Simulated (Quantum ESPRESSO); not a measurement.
# How InP (F-43m) screens a charge (Quantum ESPRESSO)

Aim: the relaxed cell of InP (F-43m) and its electronic and static dielectric tensors, which screen a charged defect from its periodic copies.

Calculated with Quantum ESPRESSO 7.5; Quantum ESPRESSO plane-wave DFT, PBEsol, GBRV 1.5 PBEsol potentials.

## Step 1: Starting point

Symmetry: F-43m, No. 216, cubic system. Conventional cell: a = 5.880 Å, b = 5.880 Å, c = 5.880 Å, α = 90.00°, β = 90.00°, γ = 90.00°. Nearest to In lie 4 P at 2.55 Å. Nearest to P lie 4 In at 2.55 Å. Farther neighbours are not listed.

## Step 2: Relaxing cell and atoms

Linear response needs a structure at rest, so cell and atoms are relaxed first, and a last SCF run takes the basis of the final cell.

The input, pw.in:

```
&CONTROL
  calculation = 'vc-relax'
  prefix = 'pwscf'
  outdir = './tmp'
  pseudo_dir = './pseudo'
  tprnfor = .true.
  tstress = .true.
  disk_io = 'low'
  nstep = 70
  forc_conv_thr = 0.00019
  etot_conv_thr = 0.0001
/
&SYSTEM
  ibrav = 0
  nat = 2
  ntyp = 2
  ecutwfc = 40
  ecutrho = 324
  nbnd = 13
  occupations = 'fixed'
/
&ELECTRONS
  conv_thr = 2d-09
  electron_maxstep = 100
  mixing_beta = 0.5
/
&IONS
  ion_dynamics = 'bfgs'
/
&CELL
  press_conv_thr = 0.3
/
ATOMIC_SPECIES
In   114.8180 in_pbesol_v1.4.uspp.F.UPF
P     30.9738 p_pbesol_v1.5.uspp.F.UPF
CELL_PARAMETERS angstrom
   0.0000000000    2.9400000000    2.9400000000
   2.9400000000    0.0000000000    2.9400000000
   2.9400000000    2.9400000000    0.0000000000
ATOMIC_POSITIONS crystal
In     0.0000000000    0.0000000000    0.0000000000
P      0.2500000000    0.2500000000    0.2500000000
K_POINTS automatic
8 8 8 0 0 0
```

Launch:

```
> OMP_NUM_THREADS=1 mpirun -n 4 pw.x -nk 4 -in pw.in > pw.out
```

The log of the run:

```text
[shortened: banners, details of potentials and solvers, and blank lines are left out]
     Message from routine setup:
     using ibrav=0 with symmetry is DISCOURAGED, use correct ibrav instead
     K-points division:     npool     =       4
     G-vector sticks info
     bravais-lattice index     =            0
     lattice parameter (alat)  =       7.8571  a.u.
     unit-cell volume          =     342.9798 (a.u.)^3
     number of atoms/cell      =            2
     number of atomic types    =            2
     number of electrons       =        18.00
     number of Kohn-Sham states=           13
     kinetic-energy cutoff     =      40.0000  Ry
     charge density cutoff     =     324.0000  Ry
     scf convergence threshold =      2.0E-09
     mixing beta               =       0.5000
     number of iterations used =            8  plain     mixing
     energy convergence thresh.=      1.0E-04
     force convergence thresh. =      1.9E-04
     press convergence thresh. =      3.0E-01
     Exchange-correlation= SLA  PW   PSX  PSC
                           (   1   4  10   8   0   0   0)
     nstep                     =           70
     crystal axes: (cart. coord. in units of alat)
               a(1) = (   0.000000   0.707107   0.707107 )
               a(2) = (   0.707107   0.000000   0.707107 )
               a(3) = (   0.707107   0.707107   0.000000 )
     PseudoPot. # 1 for In read from file:
     in_pbesol_v1.4.uspp.F.UPF
     Pseudo is Ultrasoft + core correction, Zval = 13.0
[...]
PseudoPot. # 2 for P  read from file:
     p_pbesol_v1.5.uspp.F.UPF
     Pseudo is Ultrasoft + core correction, Zval =  5.0
[...]
atomic species   valence    mass     pseudopotential
     In               13.00   114.81800     In( 1.00)
     P                 5.00    30.97380     P ( 1.00)
     24 Sym. Ops. (no inversion) found
     site n.     atom                  positions (alat units)
         1        In     tau(   1) = (   0.0000000   0.0000000   0.0000000  )
         2        P      tau(   2) = (   0.3535534   0.3535534   0.3535534  )
     number of k points=    29
                       cart. coord. in units 2pi/alat
        k(    1) = (   0.0000000   0.0000000   0.0000000), wk =   0.0039062
        k(    2) = (   0.0883883   0.0883883  -0.0883883), wk =   0.0312500
[...]
Dense  grid:    33823 G-vectors     FFT dimensions: (  45,  45,  45)
     Smooth grid:    11791 G-vectors     FFT dimensions: (  32,  32,  32)
     starting charge      16.4998, renormalised to      18.0000
     Self-consistent Calculation
     iteration #  1     ecut=    40.00 Ry     beta= 0.50
     total energy              =    -147.75930170 Ry
     estimated scf accuracy    <       2.60122059 Ry
     iteration #  2     ecut=    40.00 Ry     beta= 0.50
[...]
total energy              =    -148.69344738 Ry
     estimated scf accuracy    <       0.00000002 Ry
     iteration #  9     ecut=    40.00 Ry     beta= 0.50
[...]
k = 0.0000 0.0000 0.0000 (  1459 PWs)   bands (ev):
    -7.3760  -7.3760  -7.3760  -7.2268  -7.2268  -4.7255   6.7677   6.7677
     6.7677   7.3070  10.7661  10.7661  10.7661
          k = 0.0884 0.0884-0.0884 (  1444 PWs)   bands (ev):
    -7.3944  -7.3686  -7.3686  -7.2264  -7.2264  -4.5478   5.1872   6.5798
     6.5798   8.2893  10.9003  11.0435  11.0435
     [... the bands of further k-points are left out ...]
     highest occupied, lowest unoccupied level (ev):     6.7677    7.3070
!    total energy              =    -148.69344739 Ry
     estimated scf accuracy    <          2.1E-10 Ry
[...]
convergence has been achieved in   9 iterations
     Forces acting on atoms (cartesian axes, Ry/au):
     atom    1 type  1   force =    -0.00000000    0.00000000    0.00000000
     atom    2 type  2   force =     0.00000000   -0.00000000   -0.00000000
     Total force =     0.000000     Total SCF correction =     0.000000
          total   stress  (Ry/bohr**3)                   (kbar)     P=       -7.25
  -0.00004930  -0.00000000  -0.00000000           -7.25       -0.00       -0.00
  -0.00000000  -0.00004930  -0.00000000           -0.00       -7.25       -0.00
[...]
number of scf cycles    =   1
     number of bfgs steps    =   0
     enthalpy           new  =    -148.6934473904 Ry
     new trust radius        =       0.0045655344 bohr
[...]
new unit-cell volume =    341.71311 a.u.^3 (    50.63666 Ang^3 )
[...]
CELL_PARAMETERS (angstrom)
  -0.000000000   2.936376113   2.936376113
   2.936376113  -0.000000000   2.936376113
[...]
ATOMIC_POSITIONS (crystal)
In               0.0000000000       -0.0000000000       -0.0000000000
P                0.2500000000        0.2500000000        0.2500000000
[...]
Self-consistent Calculation
[...]
k = 0.0000 0.0000 0.0000 (  1459 PWs)   bands (ev):
[...]
k = 0.0887 0.0887-0.0887 (  1444 PWs)   bands (ev):
[...]
[... the bands of further k-points are left out ...]
     highest occupied, lowest unoccupied level (ev):     6.8848    7.4732
!    total energy              =    -148.69354075 Ry
[...]
convergence has been achieved in   6 iterations
     Forces acting on atoms (cartesian axes, Ry/au):
[...]
Total force =     0.000000     Total SCF correction =     0.000000
          total   stress  (Ry/bohr**3)                   (kbar)     P=       -1.31
[...]
number of scf cycles    =   3
     number of bfgs steps    =   2
     enthalpy           old  =    -148.6935002287 Ry
     enthalpy           new  =    -148.6935407477 Ry
     CASE: enthalpy          _new < enthalpy          _old
     new trust radius        =       0.0024427850 bohr
[...]
new unit-cell volume =    339.14387 a.u.^3 (    50.25594 Ang^3 )
[...]
CELL_PARAMETERS (angstrom)
[...]
ATOMIC_POSITIONS (crystal)
[...]
Self-consistent Calculation
[...]
End of self-consistent calculation
          k = 0.0000 0.0000 0.0000 (  1459 PWs)   bands (ev):
    -7.2570  -7.2570  -7.2570  -7.1022  -7.1022  -4.6606   6.9102   6.9102
     6.9102   7.5090  10.9077  10.9077  10.9077
          k = 0.0887 0.0887-0.0887 (  1438 PWs)   bands (ev):
    -7.2764  -7.2492  -7.2492  -7.1018  -7.1018  -4.4797   5.3318   6.7186
     6.7186   8.4742  11.0517  11.1892  11.1892
     [... the bands of further k-points are left out ...]
     highest occupied, lowest unoccupied level (ev):     6.9102    7.5090
!    total energy              =    -148.69336818 Ry
[...]
The total energy is the sum of the following terms:
     one-electron contribution =     -55.62579941 Ry
     hartree contribution      =      39.98798134 Ry
     xc contribution           =     -43.28914711 Ry
     ewald contribution        =     -89.76640300 Ry
     convergence has been achieved in  12 iterations
     Forces acting on atoms (cartesian axes, Ry/au):
     atom    1 type  1   force =     0.00000000   -0.00000000    0.00000000
     atom    2 type  2   force =    -0.00000000   -0.00000000   -0.00000000
     Total force =     0.000000     Total SCF correction =     0.000000
          total   stress  (Ry/bohr**3)                   (kbar)     P=        0.28
   0.00000192   0.00000000   0.00000000            0.28        0.00        0.00
  -0.00000000   0.00000192  -0.00000000           -0.00        0.28       -0.00
[...]
JOB DONE.
```

Elapsed: 16 s, on 4 MPI ranks of Arm Neoverse V1, shared host; peak memory 0.36 GiB.

The volume goes from 50.82 to 50.26 Å³, a change of -1.1 %.

## Step 3: Response to a field and to displacements

After an SCF run on the relaxed cell, ph.x solves the response to a uniform field (electronic tensor, Born charges) and to each displacement at the zone centre; dynmat.x imposes the sum rule and adds the polar modes' share, which gives the static tensor.

The input, pw.in:

```
&CONTROL
  calculation = 'scf'
  prefix = 'pwscf'
  outdir = './tmp'
  pseudo_dir = './pseudo'
  tprnfor = .true.
  disk_io = 'low'
/
&SYSTEM
  ibrav = 0
  nat = 2
  ntyp = 2
  ecutwfc = 40
  ecutrho = 324
  nbnd = 13
  occupations = 'fixed'
/
&ELECTRONS
  conv_thr = 2d-09
  electron_maxstep = 100
  mixing_beta = 0.5
/
ATOMIC_SPECIES
In   114.8180 in_pbesol_v1.4.uspp.F.UPF
P     30.9738 p_pbesol_v1.5.uspp.F.UPF
CELL_PARAMETERS angstrom
   0.0000000000    2.9289983304    2.9289983304
   2.9289983304    0.0000000000    2.9289983304
   2.9289983304    2.9289983304    0.0000000000
ATOMIC_POSITIONS crystal
In     0.0000000000    0.0000000000    0.0000000000
P      0.2500000000    0.2500000000    0.2500000000
K_POINTS automatic
8 8 8 0 0 0
```

The input, ph.in:

```
dielectric tensors
&INPUTPH
  prefix = 'pwscf'
  outdir = './tmp'
  tr2_ph = 1d-15
  epsil = .true.
  trans = .true.
  fildyn = 'dyn'
  alpha_mix(1) = 0.5
/
0.0 0.0 0.0
```

The input, dynmat.in:

```
&INPUT
  fildyn = 'dyn'
  asr = 'crystal'
  lperm = .true.
/
```

Launch:

```
> OMP_NUM_THREADS=1 mpirun -n 4 pw.x -nk 4 -in pw.in > pw.out
> OMP_NUM_THREADS=1 mpirun -n 4 ph.x -nk 4 -in ph.in > ph.out
> OMP_NUM_THREADS=1 dynmat.x -in dynmat.in > dynmat.out
```

The log of the run:

```text
[shortened: banners, details of potentials and solvers, and blank lines are left out]
[banner, memory and clock lines left out]
     ./tmp/pwscf.save/
     IMPORTANT: XC functional enforced from input :
     Exchange-correlation= PBESOL
                           (   1   4  10   8   0   0   0)
     Any further DFT definition will be discarded
     Please, verify this is what you really want
     G-vector sticks info
     Number and degeneracy of irreps per q-point
       N         xq(1)         xq(2)         xq(3)   N irreps
       1   0.000000000   0.000000000   0.000000000       2
        3   3
     Calculation of q =    0.0000000   0.0000000   0.0000000
     dielectric tensors
     bravais-lattice index     =            0
     lattice parameter (alat)  =       7.8277  a.u.
     unit-cell volume          =     339.1439 (a.u.)^3
     number of atoms/cell      =            2
     number of atomic types    =            2
     kinetic-energy cut-off    =      40.0000  Ry
     charge density cut-off    =     324.0000  Ry
     convergence threshold     =      1.0E-15
     beta                      =       0.5000
     number of iterations used =            4
     Exchange-correlation= PBESOL
                           (   1   4  10   8   0   0   0)
     crystal axes: (cart. coord. in units of alat)
               a(1) = (  0.0000  0.7071  0.7071 )
               a(2) = (  0.7071  0.0000  0.7071 )
               a(3) = (  0.7071  0.7071  0.0000 )
     Atoms inside the unit cell:
     site n.  atom      mass           positions (alat units)
        1  In    114.8180   tau(    1) = (    0.00000    0.00000    0.00000  )
        2  P      30.9738   tau(    2) = (    0.35355    0.35355    0.35355  )
     Computing dynamical matrix for
                    q = (   0.0000000   0.0000000   0.0000000 )
     25 Sym.Ops. (with q -> -q+G )
     G cutoff =  502.8648  (  33487 G-vectors)     FFT grid: ( 45, 45, 45)
     G cutoff =  248.3283  (  11575 G-vectors)  smooth grid: ( 32, 32, 32)
     number of k points=    29
                       cart. coord. in units 2pi/alat
        k(    1) = (   0.0000000   0.0000000   0.0000000), wk =   0.0039062
        k(    2) = (   0.0883883   0.0883883  -0.0883883), wk =   0.0312500
[...]
PseudoPot. # 1 for In read from file:
     in_pbesol_v1.4.uspp.F.UPF
     Pseudo is Ultrasoft + core correction, Zval = 13.0
[...]
PseudoPot. # 2 for P  read from file:
     p_pbesol_v1.5.uspp.F.UPF
     Pseudo is Ultrasoft + core correction, Zval =  5.0
[...]
Mode symmetry, T_d (-43m)  point group:
     Electric field:
     Dielectric constant
     Born effective charges as d Force / d E
     Atomic displacements:
     There are    2 irreducible representations
     Representation     1      3 modes -  To be done
     Representation     2      3 modes -  To be done
     Alpha used in Ewald sum =   2.8000
     Electric Fields Calculation
      thresh= 1.000E-02 alpha_mix =  0.500 |ddv_scf|^2 =  1.403E-07
      thresh= 3.746E-05 alpha_mix =  0.500 |ddv_scf|^2 =  7.288E-09
      thresh= 8.537E-06 alpha_mix =  0.500 |ddv_scf|^2 =  1.277E-09
      thresh= 3.573E-06 alpha_mix =  0.500 |ddv_scf|^2 =  2.784E-11
      thresh= 5.277E-07 alpha_mix =  0.500 |ddv_scf|^2 =  6.519E-13
      thresh= 8.074E-08 alpha_mix =  0.500 |ddv_scf|^2 =  1.425E-14
      thresh= 1.194E-08 alpha_mix =  0.500 |ddv_scf|^2 =  1.201E-15
      thresh= 3.465E-09 alpha_mix =  0.500 |ddv_scf|^2 =  3.740E-17
     End of electric fields calculation
          Dielectric constant in cartesian axis
          (      17.665439612      -0.000000000      -0.000000000 )
          (      -0.000000000      17.665439612      -0.000000000 )
          (      -0.000000000      -0.000000000      17.665439612 )
          Effective charges (d Force / dE) in cartesian axis without acoustic sum rule applied (asr)
           atom    1  In    Mean Z*:        2.55401
      Ex  (        2.55401       -0.00000       -0.00000 )
      Ey  (       -0.00000        2.55401       -0.00000 )
      Ez  (       -0.00000       -0.00000        2.55401 )
           atom    2  P     Mean Z*:       -2.69073
      Ex  (       -2.69073        0.00000        0.00000 )
      Ey  (        0.00000       -2.69073        0.00000 )
      Ez  (        0.00000        0.00000       -2.69073 )
          Effective charges Sum: Mean:       -0.13671
             -0.13671       -0.00000       -0.00000
             -0.00000       -0.13671       -0.00000
[...]
Effective charges (d Force / dE) in cartesian axis with asr applied:
           atom    1  In    Mean Z*:        2.62237
      E*x (        2.62237       -0.00000       -0.00000 )
      E*y (       -0.00000        2.62237       -0.00000 )
      E*z (       -0.00000       -0.00000        2.62237 )
           atom    2  P     Mean Z*:       -2.62237
      E*x (       -2.62237        0.00000        0.00000 )
      E*y (        0.00000       -2.62237        0.00000 )
      E*z (        0.00000        0.00000       -2.62237 )
     Representation #   1 modes #   1   2   3
     Self-consistent Calculation
[...]
Self-consistent Calculation
      thresh= 1.000E-02 alpha_mix =  0.500 |ddv_scf|^2 =  1.429E-06
      thresh= 1.196E-04 alpha_mix =  0.500 |ddv_scf|^2 =  9.888E-09
      thresh= 9.944E-06 alpha_mix =  0.500 |ddv_scf|^2 =  2.572E-10
      thresh= 1.604E-06 alpha_mix =  0.500 |ddv_scf|^2 =  1.181E-11
      thresh= 3.437E-07 alpha_mix =  0.500 |ddv_scf|^2 =  8.067E-13
      thresh= 8.982E-08 alpha_mix =  0.500 |ddv_scf|^2 =  5.334E-15
      thresh= 7.304E-09 alpha_mix =  0.500 |ddv_scf|^2 =  1.111E-15
      thresh= 3.333E-09 alpha_mix =  0.500 |ddv_scf|^2 =  1.640E-17
     End of self-consistent calculation
     Convergence has been achieved
     Number of q in the star =    1
     List of q in the star:
          1   0.000000000   0.000000000   0.000000000
          Dielectric constant in cartesian axis
          (      17.665439612      -0.000000000      -0.000000000 )
          (      -0.000000000      17.665439612      -0.000000000 )
          (      -0.000000000      -0.000000000      17.665439612 )
          Effective charges (d Force / dE) in cartesian axis without acoustic sum rule applied (asr)
           atom    1  In    Mean Z*:        2.55401
      Ex  (        2.55401       -0.00000       -0.00000 )
      Ey  (       -0.00000        2.55401       -0.00000 )
      Ez  (       -0.00000       -0.00000        2.55401 )
           atom    2  P     Mean Z*:       -2.69073
      Ex  (       -2.69073        0.00000        0.00000 )
      Ey  (        0.00000       -2.69073        0.00000 )
      Ez  (        0.00000        0.00000       -2.69073 )
          Effective charges Sum: Mean:       -0.13671
             -0.13671       -0.00000       -0.00000
             -0.00000       -0.13671       -0.00000
[...]
Effective charges (d Force / dE) in cartesian axis with asr applied:
           atom    1  In    Mean Z*:        2.62237
      E*x (        2.62237       -0.00000       -0.00000 )
      E*y (       -0.00000        2.62237       -0.00000 )
      E*z (       -0.00000       -0.00000        2.62237 )
           atom    2  P     Mean Z*:       -2.62237
      E*x (       -2.62237        0.00000        0.00000 )
      E*y (        0.00000       -2.62237        0.00000 )
      E*z (        0.00000        0.00000       -2.62237 )
     Diagonalizing the dynamical matrix
     q = (    0.000000000   0.000000000   0.000000000 )
 **************************************************************************
     freq (    1) =       0.158702 [THz] =       5.293734 [cm-1]
     freq (    2) =       0.158702 [THz] =       5.293734 [cm-1]
     freq (    3) =       0.158702 [THz] =       5.293734 [cm-1]
     freq (    4) =       8.967788 [THz] =     299.133199 [cm-1]
     freq (    5) =       8.967788 [THz] =     299.133199 [cm-1]
     freq (    6) =       8.967788 [THz] =     299.133199 [cm-1]
 **************************************************************************
     Mode symmetry, T_d (-43m)  point group:
     freq (   1-   3) =          5.3  [cm-1]   --> T_2  G_15 P_4   I+R
     freq (   4-   6) =        299.1  [cm-1]   --> T_2  G_15 P_4   I+R
     INITIALIZATION:
     DIELECTRIC CONSTANT AND EFFECTIVE CHARGES:
     DYNAMICAL MATRIX:
      Additional routines
```

Run time: 66 s. Hardware: 4 MPI ranks; peak memory 0.45 GiB.

dynmat.x ends with

```
# mode   [cm-1]    [THz]      IR
    1     -0.00   -0.0000    0.0000
    2     -0.00   -0.0000    0.0000
    3     -0.00   -0.0000    0.0000
    4    299.20    8.9697    6.5041
    5    299.20    8.9697    6.5041
    6    299.20    8.9697    6.5041

Electronic dielectric permittivity tensor (relative, adimensional)
        17.665440   -0.000000   -0.000000
        -0.000000   17.665440   -0.000000
        -0.000000   -0.000000   17.665440

 ... with zone-center polar mode contributions
        20.748855   -0.000000    0.000000
        -0.000000   20.748855   -0.000000
         0.000000   -0.000000   20.748855
```

Electronic dielectric tensor:

```
17.67  0.00  0.00
 0.00 17.67  0.00
 0.00  0.00 17.67
```

Static dielectric tensor:

```
20.75  0.00  0.00
 0.00 20.75  0.00
 0.00  0.00 20.75
```

Optical modes at the zone centre without the long-range field (cm⁻¹): 299, 299, 299.

## Step 4: Results

```
electronic dielectric constant, mean              : 17.67
static dielectric constant, mean                  : 20.75
lowest optical mode                               : 299 cm⁻¹
highest optical mode without the long-range field : 299 cm⁻¹
```

The electrons alone screen by 17.67 on average and the ions raise this to 20.75, so the ions give 15 % of the static constant. All optical modes are real, so the cell is stable against zone-centre distortions; other wavevectors weren't tested. A semilocal functional tends to give too large an electronic constant, the mesh wasn't converged for it, and all is harmonic and at 0 K.

[Logs are printed without paths, hosts, clocks, repeated set-up lines and the standing remarks that a program may print on its own settings, such as how far it seeks lower states.]

[Hosts, paths, dates, database ids (printed as entryN), source tags and the programs' standing remarks are cut or masked in the printed files.]
